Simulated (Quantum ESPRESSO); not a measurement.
**SrCo2As2: magnetism against volume**

Aim: follow moments and order energies of SrCo2As2 with volume.

Method: PBE; plane waves with GBRV 1.5 PBE potentials, no spin-orbit coupling, in Quantum ESPRESSO 7.5.

## Step 1: The starting structure

Symmetry: I4/mmm, No. 139, tetragonal system. The conventional cell has a = 3.982 Å, b = 3.982 Å, c = 11.449 Å, α = 90.00°, β = 90.00°, γ = 90.00°. Nearest to Sr lie 8 As at 3.29 Å and 8 Co at 3.49 Å. Nearest to Co lie 4 As at 2.30 Å and 4 Co at 2.82 Å and 4 Sr at 3.49 Å. Nearest to As lie 4 Co at 2.30 Å and 4 Sr at 3.29 Å. Farther neighbours are not listed.

Structure file:

```cif
data_structure
_symmetry_space_group_name_H-M 'I4/mmm'
_symmetry_Int_Tables_number 139
_cell_length_a 3.9815
_cell_length_b 3.9815
_cell_length_c 11.4487
_cell_angle_alpha 90.000
_cell_angle_beta 90.000
_cell_angle_gamma 90.000
_cell_volume 181.49
loop_
_atom_site_label
_atom_site_type_symbol
_atom_site_symmetry_multiplicity
_atom_site_Wyckoff_symbol
_atom_site_fract_x
_atom_site_fract_y
_atom_site_fract_z
_atom_site_occupancy
Sr1 Sr 2 a 0.00000 0.00000 0.00000 1
Co1 Co 4 d 0.00000 0.50000 0.25000 1
As1 As 4 e 0.00000 0.00000 0.35135 1
```

The cell comes from Materials Project 2023-11-01, a database of computed structures, and need not be the stable phase.

## Step 2: Volume 0.92, ferro ++

All lengths scale alike; the factor is that of the volume. Atoms keep their fractional places. Seeded atoms are those given a starting moment.

Contents of pw.in:

```
&CONTROL
  calculation = 'scf'
  prefix = 'pwscf'
  outdir = './tmp'
  pseudo_dir = './pseudo'
  disk_io = 'nowf'
  tprnfor = .true.
  tstress = .true.
/
&SYSTEM
  ibrav = 0
  nat = 5
  ntyp = 3
  ecutwfc = 40
  ecutrho = 280
  nbnd = 39
  occupations = 'smearing'
  smearing = 'fd'
  degauss = 0.00367493
  nspin = 2
  starting_magnetization(1) = 0
  starting_magnetization(2) = 0.1176
  starting_magnetization(3) = 0
/
&ELECTRONS
  conv_thr = 1d-08
  electron_maxstep = 150
  mixing_beta = 0.3
/
ATOMIC_SPECIES
Sr     87.6200 sr_pbe_v1.uspp.F.UPF
Co     58.9332 co_pbe_v1.2.uspp.F.UPF
As     74.9216 as_pbe_v1.uspp.F.UPF
CELL_PARAMETERS bohr
  -3.6588656191    3.6588656191   10.5209588638
   3.6588656191   -3.6588656191   10.5209588638
   3.6588656191    3.6588656191  -10.5209588638
ATOMIC_POSITIONS crystal
Sr      0.0000000000    0.0000000000    0.0000000000
Co      0.7500000000    0.2500000000    0.5000000000
Co      0.2500000000    0.7500000000    0.5000000000
As      0.3513547100    0.3513547100    0.0000000000
As      0.6486452900    0.6486452900    0.0000000000
K_POINTS automatic
10 10 10 0 0 0
```

Launch:

```console
> OMP_NUM_THREADS=1 mpirun -n 4 pw.x -nk 4 -in pw.in > pw.out
```

Output:

```text
Program PWSCF v.7.5 starts

     Message from routine setup:
     using ibrav=0 with symmetry is DISCOURAGED, use correct ibrav instead

     K-points division:     npool     =       4
     Subspace diagonalization in iterative solution of the eigenvalue problem:

     bravais-lattice index     =            0
     lattice parameter (alat)  =      11.7246  a.u.
     unit-cell volume          =     563.3888 (a.u.)^3
     number of atoms/cell      =            5
     number of atomic types    =            3
     number of electrons       =        54.00
     number of Kohn-Sham states=           39
     kinetic-energy cutoff     =      40.0000  Ry
     charge density cutoff     =     280.0000  Ry
     scf convergence threshold =      1.0E-08
     mixing beta               =       0.3000
     number of iterations used =            8  plain     mixing
     Exchange-correlation= SLA  PW   PBE  PBE
                           (   1   4   3   4   0   0   0)

     celldm(1)=  11.724554  celldm(2)=   0.000000  celldm(3)=   0.000000
     celldm(4)=   0.000000  celldm(5)=   0.000000  celldm(6)=   0.000000

     crystal axes: (cart. coord. in units of alat)
               a(1) = (  -0.312069   0.312069   0.897344 )
               a(2) = (   0.312069  -0.312069   0.897344 )
               a(3) = (   0.312069   0.312069  -0.897344 )

     reciprocal axes: (cart. coord. in units 2 pi/alat)
               b(1) = (  0.000000  1.602212  0.557200 )
               b(2) = (  1.602212  0.000000  0.557200 )
               b(3) = (  1.602212  1.602212  0.000000 )

     PseudoPot. # 1 for Sr read from file:
     sr_pbe_v1.uspp.F.UPF
     Pseudo is Ultrasoft + core correction, Zval = 10.0

     PseudoPot. # 2 for Co read from file:
     co_pbe_v1.2.uspp.F.UPF
     Pseudo is Ultrasoft + core correction, Zval = 17.0

     PseudoPot. # 3 for As read from file:
     as_pbe_v1.uspp.F.UPF
     Pseudo is Ultrasoft + core correction, Zval =  5.0

     atomic species   valence    mass     pseudopotential
     Sr               10.00    87.62000     Sr( 1.00)
     Co               17.00    58.93320     Co( 1.00)
     As                5.00    74.92160     As( 1.00)

     Starting magnetic structure
     atomic species   magnetization
     Sr              0.000
     Co              0.118
     As              0.000

     16 Sym. Ops., with inversion, found

   Cartesian axes

     site n.     atom                  positions (alat units)
         1        Sr     tau(   1) = (   0.0000000   0.0000000   0.0000000  )
         2        Co     tau(   2) = (   0.0000000   0.3120686   0.4486720  )
         3        Co     tau(   3) = (   0.3120686   0.0000000   0.4486720  )
         4        As     tau(   4) = (   0.0000000   0.0000000   0.6305721  )
         5        As     tau(   5) = (   0.0000000   0.0000000   1.1641160  )

     number of k points=   102  Fermi-Dirac smearing, width (Ry)=  0.0037

     Number of k-points >= 100: set verbosity='high' to print them.

     Dense  grid:    44689 G-vectors     FFT dimensions: (  64,  64,  64)

     Smooth grid:    19255 G-vectors     FFT dimensions: (  48,  48,  48)

     Check: negative core charge=   -0.000012
     Generating pointlists ...
     new r_m :   0.2127 (alat units)  2.4941 (a.u.) for type    1
     new r_m :   0.1490 (alat units)  1.7470 (a.u.) for type    2
     new r_m :   0.1490 (alat units)  1.7470 (a.u.) for type    3

     Initial potential from superposition of free atoms

     starting charge      51.9658, renormalised to      54.0000

     negative rho (up, down):  3.298E-02 3.298E-02
     Starting wfcs are   47 randomized atomic wfcs

     Self-consistent Calculation

     iteration #  1     ecut=    40.00 Ry     beta= 0.30
     Davidson diagonalization with overlap
     ethr =  1.00E-02,  avg # of iterations =  3.5

     negative rho (up, down):  3.231E-02 3.231E-02

     total energy              =    -741.36520943 Ry
     estimated scf accuracy    <      17.97609523 Ry

     total magnetization       =     1.99 Bohr mag/cell
     absolute magnetization    =     2.56 Bohr mag/cell

     iteration #  2     ecut=    40.00 Ry     beta= 0.30
     Davidson diagonalization with overlap
     ethr =  1.00E-02,  avg # of iterations =  3.0

     negative rho (up, down):  3.206E-02 3.205E-02

     total energy              =    -746.55334929 Ry
     estimated scf accuracy    <      24.89702519 Ry

     total magnetization       =     0.21 Bohr mag/cell
     absolute magnetization    =     0.24 Bohr mag/cell

     [... further iterations left out ...]

     iteration # 16     ecut=    40.00 Ry     beta= 0.30
     Davidson diagonalization with overlap
     ethr =  7.10E-10,  avg # of iterations =  2.0

     negative rho (up, down):  3.277E-02 3.278E-02

     total energy              =    -747.84773387 Ry
     estimated scf accuracy    <       0.00000003 Ry

     total magnetization       =     1.05 Bohr mag/cell
     absolute magnetization    =     1.15 Bohr mag/cell

     iteration # 17     ecut=    40.00 Ry     beta= 0.30
     Davidson diagonalization with overlap
     ethr =  5.71E-11,  avg # of iterations =  3.3

     negative rho (up, down):  3.277E-02 3.278E-02

     Magnetic moment per site  (integrated on atomic sphere of radius R)
     atom   1 (R=0.213)  charge=  8.2646  magn=  0.0117
     atom   2 (R=0.149)  charge= 15.1834  magn=  0.5079
     atom   3 (R=0.149)  charge= 15.1834  magn=  0.5079
     atom   4 (R=0.149)  charge=  2.2658  magn=  0.0017
     atom   5 (R=0.149)  charge=  2.2658  magn=  0.0017

     End of self-consistent calculation

     Number of k-points >= 100: set verbosity='high' to print the bands.

     the Fermi energy is    12.8096 ev

!    total energy              =    -747.84773388 Ry
     estimated scf accuracy    <          3.8E-09 Ry
     smearing contrib. (-TS)   =      -0.00186878 Ry
     internal energy E=F+TS    =    -747.84586510 Ry

     The total energy is F=E-TS. E is the sum of the following terms:
     one-electron contribution =    -555.20373400 Ry
     hartree contribution      =     304.10324599 Ry
     xc contribution           =    -147.41303128 Ry
     ewald contribution        =    -349.33234581 Ry

     total magnetization       =     1.05 Bohr mag/cell
     absolute magnetization    =     1.15 Bohr mag/cell

     convergence has been achieved in  17 iterations

     negative rho (up, down):  3.277E-02 3.278E-02

     Forces acting on atoms (cartesian axes, Ry/au):

     atom    1 type  1   force =     0.00000000    0.00000000   -0.00000000
     atom    2 type  2   force =    -0.00000000   -0.00000000   -0.00000000
     atom    3 type  2   force =    -0.00000000   -0.00000000   -0.00000000
     atom    4 type  3   force =    -0.00000000   -0.00000000    0.06557307
     atom    5 type  3   force =     0.00000000   -0.00000000   -0.06557307

     Total force =     0.092734     Total SCF correction =     0.000007

     Computing stress (Cartesian axis) and pressure

     negative rho (up, down):  3.277E-02 3.278E-02
          total   stress  (Ry/bohr**3)                   (kbar)     P=      137.30
   0.00098032  -0.00000000  -0.00000000          144.21       -0.00       -0.00
  -0.00000000   0.00098032  -0.00000000           -0.00      144.21       -0.00
  -0.00000000  -0.00000000   0.00083946           -0.00       -0.00      123.49

=------------------------------------------------------------------------------=
   JOB DONE.
=------------------------------------------------------------------------------=
```

Run time: 4.4 min. Hardware: 4 MPI ranks of Intel Xeon at 2.70GHz, shared host; peak memory 0.88 GiB; 18 min of CPU time.

Spin moment in the atom's sphere by atom:

```csv
atom,spin moment in the atom's sphere (μB)
Sr1,0.012
Co2,0.508
Co3,0.508
As4,0.002
As5,0.002
```

Numbers from this step:

```yaml
smearing_term_ts: 0.02543 eV
pressure: 13.73 GPa
magnetization: 1.055 μB
absolute_magnetization: 1.148 μB
final_state: ferromagnetic
```

## Step 3: Volume 0.92, antiferro +-

pw.in, as its differences from that of step 2:

```diff
@@ -12,6 +12,6 @@
   nat = 5
-  ntyp = 3
+  ntyp = 4
   ecutwfc = 40
   ecutrho = 280
-  nbnd = 39
+  nbnd = 37
   occupations = 'smearing'
@@ -22,3 +22,4 @@
   starting_magnetization(2) = 0.1176
-  starting_magnetization(3) = 0
+  starting_magnetization(3) = -0.1176
+  starting_magnetization(4) = 0
 /
@@ -31,3 +32,4 @@
 Sr     87.6200 sr_pbe_v1.uspp.F.UPF
-Co     58.9332 co_pbe_v1.2.uspp.F.UPF
+Co1    58.9332 co_pbe_v1.2.uspp.F.UPF
+Co2    58.9332 co_pbe_v1.2.uspp.F.UPF
 As     74.9216 as_pbe_v1.uspp.F.UPF
@@ -39,4 +41,4 @@
 Sr      0.0000000000    0.0000000000    0.0000000000
-Co      0.7500000000    0.2500000000    0.5000000000
-Co      0.2500000000    0.7500000000    0.5000000000
+Co1     0.7500000000    0.2500000000    0.5000000000
+Co2     0.2500000000    0.7500000000    0.5000000000
 As      0.3513547100    0.3513547100    0.0000000000
```

Output:

```text
     [... lines left out ...]
Program PWSCF v.7.5 starts
     [... lines left out ...]
     number of atoms/cell      =            5
     [... lines left out ...]
     number of electrons       =        54.00
     number of Kohn-Sham states=           37
     kinetic-energy cutoff     =      40.0000  Ry
     charge density cutoff     =     280.0000  Ry
     scf convergence threshold =      1.0E-08
     [... lines left out ...]
      8 Sym. Ops. (no inversion) found
     [... lines left out ...]
     number of k points=   102  Fermi-Dirac smearing, width (Ry)=  0.0037
     [... lines left out ...]
     iteration # 22     ecut=    40.00 Ry     beta= 0.30
     [... lines left out ...]
     Magnetic moment per site  (integrated on atomic sphere of radius R)
     atom   1 (R=0.213)  charge=  8.2644  magn= -0.0000
     atom   2 (R=0.149)  charge= 15.1862  magn= -0.0003
     atom   3 (R=0.149)  charge= 15.1862  magn=  0.0001
     atom   4 (R=0.149)  charge=  2.2645  magn= -0.0000
     atom   5 (R=0.149)  charge=  2.2645  magn= -0.0000
     [... lines left out ...]
     the Fermi energy is    12.8236 ev
!    total energy              =    -747.84462698 Ry
     estimated scf accuracy    <          6.8E-09 Ry
     smearing contrib. (-TS)   =      -0.00362948 Ry
     [... lines left out ...]
     total magnetization       =    -0.00 Bohr mag/cell
     absolute magnetization    =     0.00 Bohr mag/cell
     convergence has been achieved in  22 iterations
     [... lines left out ...]
     Total force =     0.095370     Total SCF correction =     0.000027
     [... lines left out ...]
          total   stress  (Ry/bohr**3)                   (kbar)     P=      133.99
     [... lines left out ...]
```

Wall time 5.6 min (4 MPI ranks); peak memory 0.89 GiB.

Spin moment in the atom's sphere by atom:

```csv
atom,spin moment in the atom's sphere (μB)
Sr1,0.0000
Co2,-0.0003
Co3,0.0001
As4,0.0000
As5,0.0000
```

Read from the output:

```
smearing term TS       : 0.04938 eV
pressure               : 13.40 GPa
magnetization          : 0 μB
absolute magnetization : 0 μB
final state            : non-magnetic
```

## Step 4: Volume 0.92, no spin polarisation

Contents of pw.in:

```
&CONTROL
  calculation = 'scf'
  prefix = 'pwscf'
  outdir = './tmp'
  pseudo_dir = './pseudo'
  disk_io = 'nowf'
  tprnfor = .true.
  tstress = .true.
/
&SYSTEM
  ibrav = 0
  nat = 5
  ntyp = 3
  ecutwfc = 40
  ecutrho = 280
  nbnd = 37
  occupations = 'smearing'
  smearing = 'fd'
  degauss = 0.00367493
/
&ELECTRONS
  conv_thr = 1d-08
  electron_maxstep = 150
  mixing_beta = 0.3
/
ATOMIC_SPECIES
Sr     87.6200 sr_pbe_v1.uspp.F.UPF
Co     58.9332 co_pbe_v1.2.uspp.F.UPF
As     74.9216 as_pbe_v1.uspp.F.UPF
CELL_PARAMETERS bohr
  -3.6588656191    3.6588656191   10.5209588638
   3.6588656191   -3.6588656191   10.5209588638
   3.6588656191    3.6588656191  -10.5209588638
ATOMIC_POSITIONS crystal
Sr      0.0000000000    0.0000000000    0.0000000000
Co      0.7500000000    0.2500000000    0.5000000000
Co      0.2500000000    0.7500000000    0.5000000000
As      0.3513547100    0.3513547100    0.0000000000
As      0.6486452900    0.6486452900    0.0000000000
K_POINTS automatic
10 10 10 0 0 0
```

Output:

```text
     [... lines left out ...]
Program PWSCF v.7.5 starts
     [... lines left out ...]
     number of atoms/cell      =            5
     [... lines left out ...]
     number of electrons       =        54.00
     number of Kohn-Sham states=           37
     kinetic-energy cutoff     =      40.0000  Ry
     charge density cutoff     =     280.0000  Ry
     scf convergence threshold =      1.0E-08
     [... lines left out ...]
     16 Sym. Ops., with inversion, found
     [... lines left out ...]
     number of k points=   102  Fermi-Dirac smearing, width (Ry)=  0.0037
     [... lines left out ...]
     iteration # 16     ecut=    40.00 Ry     beta= 0.30
     [... lines left out ...]
     the Fermi energy is    12.8237 ev
!    total energy              =    -747.84463611 Ry
     estimated scf accuracy    <          2.9E-09 Ry
     smearing contrib. (-TS)   =      -0.00362950 Ry
     [... lines left out ...]
     convergence has been achieved in  16 iterations
     [... lines left out ...]
     Total force =     0.095375     Total SCF correction =     0.000058
     [... lines left out ...]
          total   stress  (Ry/bohr**3)                   (kbar)     P=      133.72
     [... lines left out ...]
```

Elapsed: 1.9 min, on 4 MPI ranks; peak memory 0.63 GiB; 7.6 min of CPU time.

This step gave:

* smearing term TS: 0.04938 eV
* pressure: 13.37 GPa
* final state: non-magnetic (no spin polarisation)

## Step 5: Volume 1.08, ferro ++

pw.in, as its differences from that of step 4:

```diff
@@ -15,3 +15,3 @@
   ecutrho = 280
-  nbnd = 37
+  nbnd = 39
   occupations = 'smearing'
@@ -19,2 +19,6 @@
   degauss = 0.00367493
+  nspin = 2
+  starting_magnetization(1) = 0
+  starting_magnetization(2) = 0.1176
+  starting_magnetization(3) = 0
 /
@@ -30,5 +34,5 @@
 CELL_PARAMETERS bohr
-  -3.6588656191    3.6588656191   10.5209588638
-   3.6588656191   -3.6588656191   10.5209588638
-   3.6588656191    3.6588656191  -10.5209588638
+  -3.8597434180    3.8597434180   11.0985769781
+   3.8597434180   -3.8597434180   11.0985769781
+   3.8597434180    3.8597434180  -11.0985769781
 ATOMIC_POSITIONS crystal
```

Output:

```text
     [... lines left out ...]
Program PWSCF v.7.5 starts
     [... lines left out ...]
     number of atoms/cell      =            5
     [... lines left out ...]
     number of electrons       =        54.00
     number of Kohn-Sham states=           39
     kinetic-energy cutoff     =      40.0000  Ry
     charge density cutoff     =     280.0000  Ry
     scf convergence threshold =      1.0E-08
     [... lines left out ...]
     16 Sym. Ops., with inversion, found
     [... lines left out ...]
     number of k points=   102  Fermi-Dirac smearing, width (Ry)=  0.0037
     [... lines left out ...]
     iteration # 17     ecut=    40.00 Ry     beta= 0.30
     [... lines left out ...]
     Magnetic moment per site  (integrated on atomic sphere of radius R)
     atom   1 (R=0.213)  charge=  8.3062  magn=  0.0128
     atom   2 (R=0.149)  charge= 15.3372  magn=  0.6492
     atom   3 (R=0.149)  charge= 15.3372  magn=  0.6492
     atom   4 (R=0.149)  charge=  2.4950  magn= -0.0059
     atom   5 (R=0.149)  charge=  2.4950  magn= -0.0059
     [... lines left out ...]
     the Fermi energy is    10.4633 ev
!    total energy              =    -747.87090612 Ry
     estimated scf accuracy    <          9.1E-09 Ry
     smearing contrib. (-TS)   =      -0.00184100 Ry
     [... lines left out ...]
     total magnetization       =     1.31 Bohr mag/cell
     absolute magnetization    =     1.46 Bohr mag/cell
     convergence has been achieved in  17 iterations
     [... lines left out ...]
     Total force =     0.004229     Total SCF correction =     0.000033
     [... lines left out ...]
          total   stress  (Ry/bohr**3)                   (kbar)     P=      -43.67
     [... lines left out ...]
```

Wall time 6.6 min (4 MPI ranks); peak memory 1.1 GiB.

This step gave:

* smearing term TS: 0.02505 eV
* pressure: -4.367 GPa
* magnetization: 1.305 μB
* absolute magnetization: 1.457 μB
* final state: ferromagnetic
* largest moment: 0.6492 μB

## Step 6: The series

The runs not shown differ from these in the moved quantity alone.

States, by row:

```csv
volume,ferro ++,antiferro +-,no spin polarisation
0.92,ferromagnetic,non-magnetic,non-magnetic
0.96,ferromagnetic,non-magnetic,non-magnetic
1,ferromagnetic,non-magnetic,non-magnetic
1.04,ferromagnetic,non-magnetic,non-magnetic
1.08,ferromagnetic,non-magnetic,non-magnetic
```

Largest site moment against volume:

```csv
volume (factor),ferro ++ (μB),antiferro +- (μB)
0.9200,0.508,2.7e-4
0.9600,0.545,1.3e-4
1.0000,0.581,8.2e-4
1.0400,0.615,5.7e-4
1.0800,0.649,0.00289
```

Energy less that of the parallel start against volume; values in meV a seeded atom:

```csv
volume (factor),antiferro +-,no spin polarisation
0.9200,21.1,21.1
0.9600,25.1,25.1
1.0000,29.3,29.2
1.0400,33.6,33.5
1.0800,37.9,37.8
```

The energy over the lowest by volume; values in meV an atom:

```csv
volume (factor),ferro ++,antiferro +-,no spin polarisation
0.9200,75.5,84.0,83.9
0.9600,27.2,37.2,37.2
1.0000,3.61,15.3,15.3
1.0400,0,13.4,13.4
1.0800,12.5,27.6,27.6
```

## Step 7: Summary of results

```yaml
moment_parallel_start: 0.508 to 0.649 μB
states_met_from_these_starts: ferromagnetic and non-magnetic
```

**Reading.** The moment of the parallel start goes from 0.508 μB at 0.92 to 0.649 μB at 1.08. The net moment of the cell goes from 1.05 to 1.30 μB. The radius of the spheres follows the nearest distance, so part of the change of the site moments is the spheres'. Some or all runs of the second start lost their moments or typed signs, and their energies are those of the state reached. The largest moment of the start antiferro +- lies between 1.3e-4 and 0.00289 μB. The start antiferro +- lies over the parallel one at every finished point, by 21.1 to 37.9 meV a seeded atom.

[Logs and program files are shortened in this print: banners, set-up blocks, solver, clock and traceback lines can be left out without a mark of their own.]

[Logs are printed without paths, hosts, clocks, repeated set-up lines and the standing remarks that a program may print on its own settings, such as how far it seeks lower states.]

[Hosts, paths, dates, database ids (printed as entryN), source tags and the programs' standing remarks are cut or masked in the printed files.]

[Where a cell is said to come from a database of computed structures, the database is the Materials Project.]
